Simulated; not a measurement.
**ThSiO4 (I4_1/amd):V_Th, thermodynamic levels from a 96-atom cell**

Aim: at which Fermi levels does V_Th in ThSiO4 (I4_1/amd) change its charge? The model is a cell of 96 host atoms with 1 Th taken out.

Program: an electronic-structure code. Level of theory: place-levels on PBEsol runs: charge-transition levels and formation energies with image-charge correction and potential alignment at the atomic sites; PAW set soft_1. Results are calculated unless marked as measured.

### Step 1. Starting point

The cell holds 95 atoms: 15 Th, 16 Si and 64 O. Cell: a = 11.891 Å, b = 11.891 Å, c = 11.891 Å, α = 106.3°, β = 106.3°, γ = 116.0°. It derives from ThSiO4 (space group I4_1/amd). Nearest the centre at fractional (0.750, 0.750, 0.500): O94 at 2.36 Å, O79 at 2.36 Å, O89 at 2.36 Å, O82 at 2.36 Å, O56 at 2.45 Å, O48 at 2.45 Å, O88 at 2.45 Å, O81 at 2.45 Å.

Known beforehand: the electronic dielectric constant, (3.70, 3.70, 3.93), and the static one, (13.49, 13.49, 12.00), from a response run on this crystal (DFPT, PBEsol) at that run's own cell.

The cell's shortest repeat is 11.9 Å.

### Step 2. What was run first

A transition level is the Fermi level at which two charge states cost the same, so each charge needs its own total energy, at its own relaxed structure.

Each atom starts 0.05 Å or so off its site in a random direction: a symmetric start keeps its symmetry, and would miss off-centre moves and Jahn–Teller distortions. Forces are taken at the zone centre alone. The cell holds 4 electrons more than the neutral one, with a uniform background that keeps it neutral on the whole.

One of the inputs; charge, spin and start change from state to state.

Contents of qm4.relax/input.yaml:

```yaml
crystal:
  lattice:
    - [-3.56516472, 3.56516472, 3.15100378]
    - [3.56516472, -3.56516472, 3.15100378]
    - [3.56516472, 3.56516472, -3.15100378]
  atoms:
    - { symbol: Th, position: [0.5, 0.5, 0.0] }
    - { symbol: Th, position: [0.25, 0.75, 0.5] }
    - { symbol: Si, position: [0.0, 0.0, 0.0] }
    - { symbol: Si, position: [0.75, 0.25, 0.5] }
    - { symbol: O, position: [0.166937, 0.344175, 0.177237] }
    - { symbol: O, position: [0.7397, 0.416937, 0.322763] }
    - { symbol: O, position: [0.094175, 0.416937, 0.677237] }
    - { symbol: O, position: [0.166937, 0.9897, 0.822763] }
    - { symbol: O, position: [0.655825, 0.833063, 0.822763] }
    - { symbol: O, position: [0.583063, 0.2603, 0.677237] }
    - { symbol: O, position: [0.583063, 0.905825, 0.322763] }
    - { symbol: O, position: [0.0103, 0.833063, 0.177237] }
  supercell: [2, 2, 2]
  defects: [{ vacancy: 84 }]
total_charge: -4
basis:
  ecutwfc: 420
  xc_grid: 2
hamiltonian:
  xc: pbesol
  pseudopotentials: { kind: paw, paw: { folder: soft_1 }, xc_functional: pbe }
kpoints:
  mp_grid: { grid: [1, 1, 1] }
scf:
  occupations: { method: fixed }
  max_iter: 60
output:
  forces: true
  charged_corrections:
    epsilon: [3.7, 3.7, 3.93]
    static_epsilon: [13.49, 13.49, 12.0]
    defect_position: [0.75, 0.75, 0.5]
relax:
  f_tol: 0.02
  max_steps: 60
  random_displacement: { amplitude: 0.05, seed: 3243 }
checkpoint:
  write: "../qm4.relax.run"
  compress: false
  write_wavefunctions: true
  write_every: 100000
```

On the command line:

```console
$ dft run input.yaml --threads 4 --pin off --max-ram 17899MiB --backend cpu --events-out ev --progress --plain --runs-dir out
```

The energy is taken again at one point at (¼, ¼, ¼), on the same structure.

The run of this state that the levels use, under PBEsol:

Contents of qm4.semi/input.yaml:

```yaml
crystal:
  checkpoint: "../qm4.relax.run"
  host: checkpoint
total_charge: -4
basis:
  ecutwfc: 420
  xc_grid: 2
hamiltonian:
  xc: pbesol
  pseudopotentials: { kind: paw, paw: { folder: soft_1 }, xc_functional: pbe }
kpoints:
  mp_grid: { grid: [1, 1, 1], shift: [0.25, 0.25, 0.25] }
scf:
  occupations: { method: fermi_dirac, width: 0.01 }
  max_iter: 60
output:
  forces: true
  charged_corrections:
    epsilon: [3.7, 3.7, 3.93]
    static_epsilon: [13.49, 13.49, 12.0]
    defect_position: [0.75, 0.75, 0.5]
  eigenvalues: true
  eigenstates: { localisation: true }
  populations: true
checkpoint:
  read: "../qm4.relax.run"
  write: "../qm4.semi.run"
  compress: false
  write_wavefunctions: false
  write_every: 100000
```

Relaxations under PBEsol at the zone centre alone; times on 4 threads of Arm Neoverse V2, shared host:

| charge | moment (μB) | occupations | outcome | steps | largest displacement against the far atoms (Å) | time |
| --- | --- | --- | --- | --- | --- | --- |
| −4 | 0 | fixed | converged | 5 | 0.23 | 51 s |
| −3 | 1 | fixed | converged | 8 | 0.22 | 5.1 min |
| −2 | 0 | fixed | not converged | - | - | 40 s |
| −2 | 0 | fermi-dirac | converged | 6 | 0.20 | 2 min |
| −1 | 1 | fixed | converged | 16 | 0.19 | 10 min |
| 0 | 0 | fixed | not converged | - | - | 36 s |
| 0 | 0 | fermi-dirac | converged | 6 | 0.14 | 93 s |
| −2 | 2 | fixed | converged | 10 | 0.21 | 5.7 min |
| 0 | 2 | fixed | converged | 10 | 0.13 | 6.3 min |
| 0 | 4 | fixed | converged | 10 | 0.15 | 6.2 min |

Single points under PBEsol at one point at (¼, ¼, ¼); times on 4 threads of Arm Neoverse V2, shared host:

| charge | moment (μB) | occupations | outcome | time |
| --- | --- | --- | --- | --- |
| −4 | 0 | fermi-dirac | converged | 43 s |
| −3 | 1 | fermi-dirac | converged | 2.5 min |
| −2 | 0 | fermi-dirac | converged | 62 s |
| −1 | 1 | fermi-dirac | converged | 3.3 min |
| 0 | 0 | fermi-dirac | converged | 79 s |
| −2 | 2 | fermi-dirac | converged | 2.8 min |
| 0 | 2 | fermi-dirac | converged | 2.8 min |
| 0 | 4 | fermi-dirac | converged | 2.4 min |

Distances (Å) from the ideal centre to the nearest atoms after relaxation with PBEsol:

| charge | moment (μB) | 1. | 2. | 3. | 4. | 5. | 6. |
| --- | --- | --- | --- | --- | --- | --- | --- |
| −4 | 0 | O 2.46 | O 2.47 | O 2.47 | O 2.47 | O 2.68 | O 2.68 |
| −3 | 1 | O 2.48 | O 2.48 | O 2.48 | O 2.48 | O 2.66 | O 2.67 |
| −2 | 0 | O 2.48 | O 2.48 | O 2.48 | O 2.48 | O 2.64 | O 2.64 |
| −2 | 2 | O 2.49 | O 2.49 | O 2.49 | O 2.49 | O 2.65 | O 2.66 |
| −1 | 1 | O 2.47 | O 2.48 | O 2.50 | O 2.50 | O 2.57 | O 2.57 |
| 0 | 0 | O 2.46 | O 2.46 | O 2.46 | O 2.46 | O 2.57 | O 2.57 |
| 0 | 2 | O 2.48 | O 2.48 | O 2.49 | O 2.49 | O 2.57 | O 2.57 |
| 0 | 4 | O 2.47 | O 2.47 | O 2.48 | O 2.48 | O 2.58 | O 2.58 |

### Step 3. place-levels, PBEsol

A charged cell interacts with its images and the background, and its potential has another zero than the host's. place-levels removes the first by a point-charge model, screened by the static dielectric constant since the ions have relaxed around the charge, and the second by comparing potentials at atoms far from the defect.

The host is a run of the defect-free crystal in the same cutoffs, grids and k-points, so that basis and sampling errors cancel in part in the differences. The host is run in a cell of 12 atoms on a matching mesh. Its band edges are searched through the zone by a band path, so the gap is smaller than, or equal to, that on the mesh.

Contents of levels.semi.yaml:

```yaml
host:
  run: host.semi.run
states: [qm4.semi.run, qm3_M1.semi.run, qm2.semi.run, qm1_M1.semi.run, q0.semi.run, qm2_M2.semi.run, q0_M2.semi.run, q0_M4.semi.run]
geometry_from:
  qm4.semi.run: qm4.relax.run
  qm3_M1.semi.run: qm3_M1.relax.run
  qm2.semi.run: qm2.relax_smeared.run
  qm1_M1.semi.run: qm1_M1.relax.run
  q0.semi.run: q0.relax_smeared.run
  qm2_M2.semi.run: qm2_M2.relax.run
  q0_M2.semi.run: q0_M2.relax.run
  q0_M4.semi.run: q0_M4.relax.run
  host.semi.run: host.relax.run
```

On the command line:

```console
$ dft place-levels levels.semi.yaml -- --threads 4 --pin off --max-ram 17899MiB
```

Numbers of over 12 decimals in the logs are rounded to 6 here.

The program printed:

```text
[... repeated set-up lines and file paths are left out, and long positions are rounded to six places ...]
(0/-1) 0.161 eV above the valence edge, 4.827 eV under the conduction edge
(-1/-2) 0.351 eV above the valence edge, 4.638 eV under the conduction edge
(-2/-3) 0.643 eV above the valence edge, 4.345 eV under the conduction edge
(-3/-4) 0.903 eV above the valence edge, 4.085 eV under the conduction edge
  edges by pbesol, gap 4.989 eV; the host is sampled to repeats of 19.03 Å
  the defect's cells are sampled to repeats of 19.03 Å, like sampling
  charge 0: +0.000 eV for its dipole among its images, +0.000 omitted
  states[7] (q0_M4.semi.run): levels filled in part (TS 0.015 eV): its energy is of no whole electron's
  charge -1: -241899.7542 eV with its correction of +0.679 eV, at epsilon [13.49, 13.49, 12], aligned at sites: -0.5319 eV, mean over 33 atomic sites at or beyond 5.95 Å from the defect at [0.7500, 0.7500, 0.5000], with +0.000000 for the charge's moments and [...]
  states[3] (qm1_M1.semi.run): levels filled in part (TS 0.020 eV): its energy is of no whole electron's
  charge -2: -241891.8035 eV with its correction of +1.573 eV, at epsilon [13.49, 13.49, 12], aligned at sites: -0.4912 eV, mean over 33 atomic sites at or beyond 5.95 Å from the defect at [0.7500, 0.7500, 0.5000], with +0.000000 for the charge's moments and [...]
  states[5] (qm2_M2.semi.run): levels filled in part (TS 0.015 eV): its energy is of no whole electron's
  charge -3: -241883.5605 eV with its correction of +2.625 eV, at epsilon [13.49, 13.49, 12], aligned at sites: -0.4325 eV, mean over 33 atomic sites at or beyond 5.95 Å from the defect at [0.7500, 0.7500, 0.5000], with +0.000000 for the charge's moments and [...]
  states[1] (qm3_M1.semi.run): levels filled in part (TS 0.011 eV): its energy is of no whole electron's
  charge -4: -241875.0575 eV with its correction of +3.836 eV, at epsilon [13.49, 13.49, 12], aligned at sites: -0.3689 eV, mean over 33 atomic sites at or beyond 5.95 Å from the defect at [0.7500, 0.7500, 0.5000], with +0.000000 for the charge's moments and [...]
  charge 0: states[6] (q0_M2.semi.run) stands 0.019 eV higher, with a moment of 2.00 μB against 4.00
  states[6] (q0_M2.semi.run): levels filled in part (TS 0.008 eV): its energy is of no whole electron's
  charge 0: states[4] (q0.semi.run) stands 0.363 eV higher, with a moment of 0.00 μB against 4.00
  states[4] (q0.semi.run): levels filled in part (TS 0.052 eV): its energy is of no whole electron's
  charge -2: states[2] (qm2.semi.run) stands 0.101 eV higher, with a moment of 0.00 μB against 2.00
  states[2] (qm2.semi.run): levels filled in part (TS 0.035 eV): its energy is of no whole electron's
  of states[7] (q0_M4.semi.run): its displacements don't fall off away from the defect: farther atoms stand 0.017 Å off the host's places. [...]
  of states[3] (qm1_M1.semi.run): how wide its charge is, is not read beside other atoms or cores, and a band state would take no correction. [...]
  of states[5] (qm2_M2.semi.run): how wide its charge is, is not read beside other atoms or cores, and a band state would take no correction. [...]
  of states[1] (qm3_M1.semi.run): how wide its charge is, is not read beside other atoms or cores, and a band state would take no correction. [...]
  of states[0] (qm4.semi.run): how wide its charge is, is not read beside other atoms or cores, and a band state would take no correction. [...]
  of states[6] (q0_M2.semi.run): its displacements don't fall off away from the defect: farther atoms stand 0.017 Å off the host's places. [...]
  of states[4] (q0.semi.run): its displacements don't fall off away from the defect: farther atoms stand 0.017 Å off the host's places. [...]
  of states[2] (qm2.semi.run): how wide its charge is, is not read beside other atoms or cores, and a band state would take no correction. [...]
```

Elapsed: 0.48 s, on 4 threads of Arm Neoverse V2, shared host.

Levels between the charges placed, in eV above the valence top:

|  | gap (eV) | (0/−1) | (−1/−2) | (−2/−3) | (−3/−4) |
| --- | --- | --- | --- | --- | --- |
| PBEsol | 4.99 | 0.16 | 0.35 | 0.64 | 0.90 |

Corrections by state:

| charge | moment (μB) | image terms and alignment (eV) | band filling (eV) | ε used | over the lowest of its charge, as the program ranks them, band filling apart (eV) |
| --- | --- | --- | --- | --- | --- |
| 0 | 4.0 | 0.000 | - | - | 0.000 |
| −1 | 1.0 | 0.679 | - | principal values (12.00, 13.49, 13.49) | 0.000 |
| −2 | 2.0 | 1.573 | - | principal values (12.00, 13.49, 13.49) | 0.000 |
| −3 | 1.0 | 2.625 | - | principal values (12.00, 13.49, 13.49) | 0.000 |
| −4 | 0.0 | 3.836 | - | principal values (12.00, 13.49, 13.49) | 0.000 |
| 0 | 2.0 | 0.000 | - | - | 0.019 |
| 0 | 0.0 | 0.000 | - | - | 0.363 |
| −2 | 0.0 | 1.561 | - | principal values (12.00, 13.49, 13.49) | 0.101 |

From the program's caveats on the states, each cut to its opening words:

- charge 0 (4 μB), 0 (2 μB), 0: its displacements don't fall off away from the defect: farther atoms stand 0.017 Å off the host's places
- charge −1 (1 μB), −2 (2 μB), −3 (1 μB), −4, −2: how wide its charge is, is not read beside other atoms or cores, and a band state would take no correction
- charge −1 (1 μB): the host's ions (past the first shell or, of a walk that freed a part, those that it held) aren't shown at rest: they stand up to 0.155 Å off their sites, 3.85 [...]
- charge −1 (1 μB): its displacements don't fall off away from the defect: farther atoms stand 0.025 Å off the host's places
- charge −1 (1 μB): its moments are held at its close (magnetization.spin_locking), by a field of 0.066 eV a Bohr magneton, and its energy and levels are of the state that this [...]
- charge −2 (2 μB): its alignment with the host at atomic sites is doubtful: the mean over the far sites moves by -0.0752 eV from their farther parts to their nearer, more than [...]
- charge −2 (2 μB): its displacements don't fall off away from the defect: farther atoms stand 0.019 Å off the host's places
- charge −3 (1 μB): its alignment with the host at atomic sites is doubtful: the mean over the far sites moves by -0.1996 eV from their farther parts to their nearer, more than [...]
- charge −3 (1 μB): its displacements don't fall off away from the defect: farther atoms stand 0.027 Å off the host's places
- charge −4: its alignment with the host at atomic sites is doubtful: the mean over the far sites moves by -0.3310 eV from their farther parts to their nearer, more than [...]
- charge −4: its displacements don't fall off away from the defect: farther atoms stand 0.036 Å off the host's places
- charge −2: its alignment with the host at atomic sites is doubtful: the mean over the far sites moves by -0.1056 eV from their farther parts to their nearer, more than [...]
- charge −2: its displacements don't fall off away from the defect: farther atoms stand 0.022 Å off the host's places

### Step 4. What came out

| Property | Result |
| --- | --- |
| gap of the host | 4.99 eV (PBEsol) |
| level (0/minus 1) | 0.16 eV above the valence top |
| level (minus 1/minus 2) | 0.35 eV above the valence top |
| level (minus 2/minus 3) | 0.64 eV above the valence top |
| level (minus 3/minus 4) | 0.90 eV above the valence top |
| lowest of the charges placed, just above the valence top (0.02 eV) | 0 |
| lowest of the charges placed, just below the conduction bottom (0.02 eV) | −4 |

In words: Of the charges placed (−4, −3, −2, −1 and 0), the lowest changes at 0.16 eV (0/−1), 0.35 eV (−1/−2), 0.64 eV (−2/−3) and 0.90 eV (−3/−4) above the valence top, in a gap of 4.99 eV. (0/−1), (−1/−2), (−2/−3) and (−3/−4) lie nearer to a band edge than the share of the finite-size correction in them (0.68, 0.89, 1.05 and 1.21 eV), and that correction holds for a localised charge alone. Charges above 0 and below −4 were not placed, so these runs say nothing of levels that involve them. States placed: 0 at 4 μB, 2 μB and 0 μB; −1 at 1 μB; −2 at 2 μB and 0 μB; −3 at 1 μB; −4 at 0 μB. Other spin states or structures, where not listed, weren't placed. Corrections reach 3.8 eV, so the cell is small for these charges and their levels are rough. The program doubts the alignment of potentials for at least one state, a sign that the cell is small. What this leaves open: one k-point off the zone centre stands for the whole zone; PBEsol makes the gap too small and tends to spread out bound carriers; spin–orbit coupling, which can matter with heavy atoms, is left out; force components of up to 0.29 eV/Å remain in a run at the final settings.

[Logs are printed without paths, hosts, clocks, repeated set-up lines and the standing remarks that a program may print on its own settings, such as how far it seeks lower states.]

[Hosts, paths, dates, database ids (printed as entryN), source tags and the programs' standing remarks are cut or masked in the printed files.]

[Where a table of states has a column of steps, it counts the stored structures, which are thinned; the runs took as many ionic steps or more.]

[A defect's name tells the site on which it was built; relaxed atoms can leave that site.]

[For some hosts the program warned that the k-mesh of the response run may be too coarse for force constants and the static dielectric constant; such warnings are not shown here.]
